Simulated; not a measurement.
# Collinear magnetic orders of MnS (Browneite) in F-43m, not its usual structure, part 2 of 2

A self-consistent run ends on one state, which hangs on the start. Several orders of MnS (Browneite) in F-43m, not its usual structure are therefore started and their energies compared.

Plane-wave spin-polarised DFT; first run at PBE with U = 4 eV on Mn d; each input names its own settings.

So far, largest site moment (μB): step 2 (order 1, typed as ferro +) 4.35; step 3 (order 2, typed as antiferro q=(0,0,1/2) +−) 4.30; step 4 (run 3 (antiferro q=(0,1/2,1/2) +−)) 4.28.

In doubt: couplings from runs with rigid moments are approximate, which bears on exchange couplings and what follows from them.

### 5. Order 4, typed as antiferro q=(0,0,1/2) +−

Level of this step: PBE with U = 4 eV on Mn d; plane-wave spin-polarised DFT, collinear, default PAW files, self-consistent single point.

The density is converged from the given moments; the state reached depends on that start.

The same order again, its shells started from the orbital state of the lowest run.

The input, input.yaml:

```yaml
crystal:
  lattice:
    - [0.0, 2.8, 2.8]
    - [2.8, 0.0, 2.8]
    - [5.6, 5.6, 0.0]
  atoms:
    - { symbol: Mn, position: [0.0, 0.0, 0.0], spin: 4.5 }
    - { symbol: Mn, position: [0.0, 0.0, 0.5], spin: -4.5 }
    - { symbol: S, position: [0.25, 0.25, 0.125] }
    - { symbol: S, position: [0.25, 0.25, 0.625] }
magnetization:
  spin_polarized: true
kpoints:
  mp_grid: { grid: [10, 10, 5] }
hamiltonian:
  xc: pbe
  hubbard:
    occupation_matrices:
      a0_more:
        matrix:
          - [0.9957, 0.0, 0.0, -0.0001, 0.0]
          - [0.0, 0.9907, 0.0, 0.0, 0.0]
          - [0.0, 0.0, 0.9892, 0.0, 0.0]
          - [-0.0001, 0.0, 0.0, 0.9958, 0.0]
          - [0.0, 0.0, 0.0, 0.0, 0.9907]
      a0_less:
        matrix:
          - [0.0311, 0.0, 0.0, 0.0017, 0.0]
          - [0.0, 0.0826, 0.0, 0.0, 0.0]
          - [0.0, 0.0, 0.0894, 0.0, 0.0]
          - [0.0017, 0.0, 0.0, 0.0291, 0.0]
          - [0.0, 0.0, 0.0, 0.0, 0.0826]
    sites:
      - { site: 0, l: d, u_eff: 4.0, starting_ns: [{ spin: up, occupation_matrix: a0_more }, { spin: down, occupation_matrix: a0_less }] }
      - { site: 1, l: d, u_eff: 4.0, starting_ns: [{ spin: up, occupation_matrix: a0_less }, { spin: down, occupation_matrix: a0_more }] }
scf:
  occupations: { method: fermi_dirac, width: 0.02 }
  lower_state_search: "off"
checkpoint:
  write: ground.run
  compress: false
  write_wavefunctions: false
  write_every: 100000
```

On the command line:

```bash
$ dft run input.yaml --threads 2 --pin off --max-ram 5120MiB --backend cpu --events-out ev --progress --plain --runs-dir out
```

Numbers of over 12 decimals in the logs are rounded to 6 here.

What it wrote:

```text
[...]
Crystal: 4 atoms, lattice volume = 87.808 Å³
Basis set: ecut = 420 eV, 1731 PW (Γ)
Bands: 31, of which v1, the nominal top of the filled ones, is band 21 counted from 1 (20 counted from 0)
Symmetry: 1 space group operations
k-points: 252 of 500 (time reversal used)
[...]
Starting moments: Σ|m| = 9 μB on 2 of 4 sites
[...]
Free energy (F): -9602.481037 eV
[...]
Internal energy: -9602.481037 eV  (E = F + TS)
E sigma→0 (E₀):  -9602.481037 eV
Fermi energy:    7.745179 eV
[...]
--- Specified on-site occupations, and those of the state reported ---
  electrons in the specified blocks: 10.5538 specified, 10.5353 found
[...]
Occupation matrices written to <dir>
[key lines of the parts left out:]
SCF converged after 14 iterations
Magnetization: 0.0000 μB (21.0000 up, 21.0000 down)
```

Run time: 99 s. Hardware: 2 threads of Arm Neoverse N1, shared host; peak memory 1.1 GiB.

The run ends antiferromagnetic, with moments up to 4.30 μB, 40.2 meV an atom below the first run in free energy.

It ends on the same state as the earlier run of this order.

### 6. Run 5 (ferro +)

An open shell under U can end in several orbital states, so this order is run again from the occupation matrices of the lowest run so far.

input.yaml: that of step 5 with these lines changed.

```diff
@@ -4,8 +4,6 @@
     - [2.8, 0.0, 2.8]
-    - [5.6, 5.6, 0.0]
+    - [2.8, 2.8, 0.0]
   atoms:
     - { symbol: Mn, position: [0.0, 0.0, 0.0], spin: 4.5 }
-    - { symbol: Mn, position: [0.0, 0.0, 0.5], spin: -4.5 }
-    - { symbol: S, position: [0.25, 0.25, 0.125] }
-    - { symbol: S, position: [0.25, 0.25, 0.625] }
+    - { symbol: S, position: [0.25, 0.25, 0.25] }
 magnetization:
@@ -13,3 +11,3 @@
 kpoints:
-  mp_grid: { grid: [10, 10, 5] }
+  mp_grid: { grid: [10, 10, 10] }
 hamiltonian:
@@ -34,3 +32,2 @@
       - { site: 0, l: d, u_eff: 4.0, starting_ns: [{ spin: up, occupation_matrix: a0_more }, { spin: down, occupation_matrix: a0_less }] }
-      - { site: 1, l: d, u_eff: 4.0, starting_ns: [{ spin: up, occupation_matrix: a0_less }, { spin: down, occupation_matrix: a0_more }] }
 scf:
```

What it wrote:

```text
[...]
Crystal: 2 atoms, lattice volume = 43.904 Å³
Basis set: ecut = 420 eV, 869 PW (Γ)
Bands: 17, of which v1, the nominal top of the filled ones, is band 11 counted from 1 (10 counted from 0)
Symmetry: 4 space group operations
k-points: 171 of 1000 (time reversal used)
[...]
Starting moments: Σ|m| = 4.5 μB on 1 of 2 sites
[...]
Per-site moments (μB) at R_I (Å): [(4.350756, 1.000259), (0.051337, 1.000259)]
Free energy (F): -4801.160186 eV
[...]
Internal energy: -4801.160186 eV  (E = F + TS)
E sigma→0 (E₀):  -4801.160186 eV
Fermi energy:    7.841649 eV
[...]
--- Specified on-site occupations, and those of the state reported ---
  electrons in the specified blocks: 5.2769 specified, 5.2365 found
[...]
Occupation matrices written to <dir>
[key lines of the parts left out:]
SCF converged after 11 iterations
Magnetization: 5.0000 μB (13.0000 up, 8.0000 down)
```

The job ended after 29 s (2 threads; peak memory 0.52 GiB).

The run ends ferromagnetic, with moments up to 4.35 μB.

It ends on the same state as the earlier run of this order.

### 7. Energies of the orders

Lowest of the starts tried; no proof of the ground state. Ranking, by row:

```csv
typed order,final state,order kept,energy over the lowest (meV an atom),energy (meV a magnetic atom),largest moment (μB),net moment (μB a cell),atoms
"antiferro q=(0,1/2,1/2) +-",antiferromagnetic,yes,0,0,4.279,0,4
"antiferro q=(0,0,1/2) +-",antiferromagnetic,yes,12.01,24.02,4.295,0,4
ferro +,ferromagnetic,yes,52.18,104.4,4.351,5,2
```

### 8. Do the couplings give these energies?

Couplings from a run on the lowest state (rigid moments), for some of the shells:

```csv
pair,distance (Å),mean J (meV),range within the shell (meV)
Mn–Mn,3.96,-6.41,0.056
Mn–Mn,5.60,-0.0388,0.035
Mn–Mn,6.86,0.0292,0.0066
Mn–Mn,7.92,-0.0274,0.020
Mn–Mn,8.85,-9.3e-4,0
Mn–Mn,9.70,2.6e-4,0
Mn–Mn,10.48,-5.6e-4,0
```

With E = −Σ J e·e over ordered pairs, summed pair by pair out to 11.20 Å, the orders cost (meV a magnetic atom):

```csv
typed order,self-consistent,from the couplings
"antiferro q=(0,1/2,1/2) +-",0.0,0.0
"antiferro q=(0,0,1/2) +-",24.0,24.7
ferro +,104.4,101.5
```

### 9. Results

| Quantity | Value |
| --- | --- |
| lowest state found | antiferromagnetic (typed antiferro q=(0,1/2,1/2) +−) |
| largest site moment in that state | 4.28 μB |
| net moment a cell in that state | 0 μB |
| next state | antiferromagnetic, 24.0 meV a magnetic atom higher |

In words: Of the runs that finished, the antiferromagnetic state from the start «antiferro q=(0,1/2,1/2) +−» lies lowest, with moments up to 4.28 μB, 24 meV a magnetic atom below the next, another antiferromagnetic state. The moments on Mn change by no more than 2 % between the orders, so they keep their size. A coupling run on the lowest state with moments reads a negative rotation (-2.7 meV a cell at q = (-0.50, 0.40, -0.10) of its cell, a point of a coarse mesh), so another order, collinear or not, may lie lower; for orders in the ranking the self-consistent energies outweigh this reading. The couplings rank the orders as the self-consistent runs do; the largest miss is 2.83 meV, on an order at 104 meV.

To bear in mind: Only the starts of this study were tried; further patterns, canted and longer-period orders are not in the ranking. The cell is a database entry; whether it is the phase that this substance takes at low temperature was not checked, so the results belong to this structure alone. The program's own search for lower states was off in the run that this rests on. The orders may have ended in unlike orbital states under U, so the ranking may not be one of magnetic orders alone and the state may not be the lowest.

[Logs and program files are shortened in this print: banners, set-up blocks, solver, clock and traceback lines can be left out without a mark of their own.]

[Logs are printed without paths, hosts, clocks, repeated set-up lines and the standing remarks that a program may print on its own settings, such as how far it seeks lower states.]

[Hosts, paths, dates, database ids (printed as entryN), source tags and the programs' standing remarks are cut or masked in the printed files.]

[Where a cell is said to come from a database of computed structures, the database is the Materials Project.]
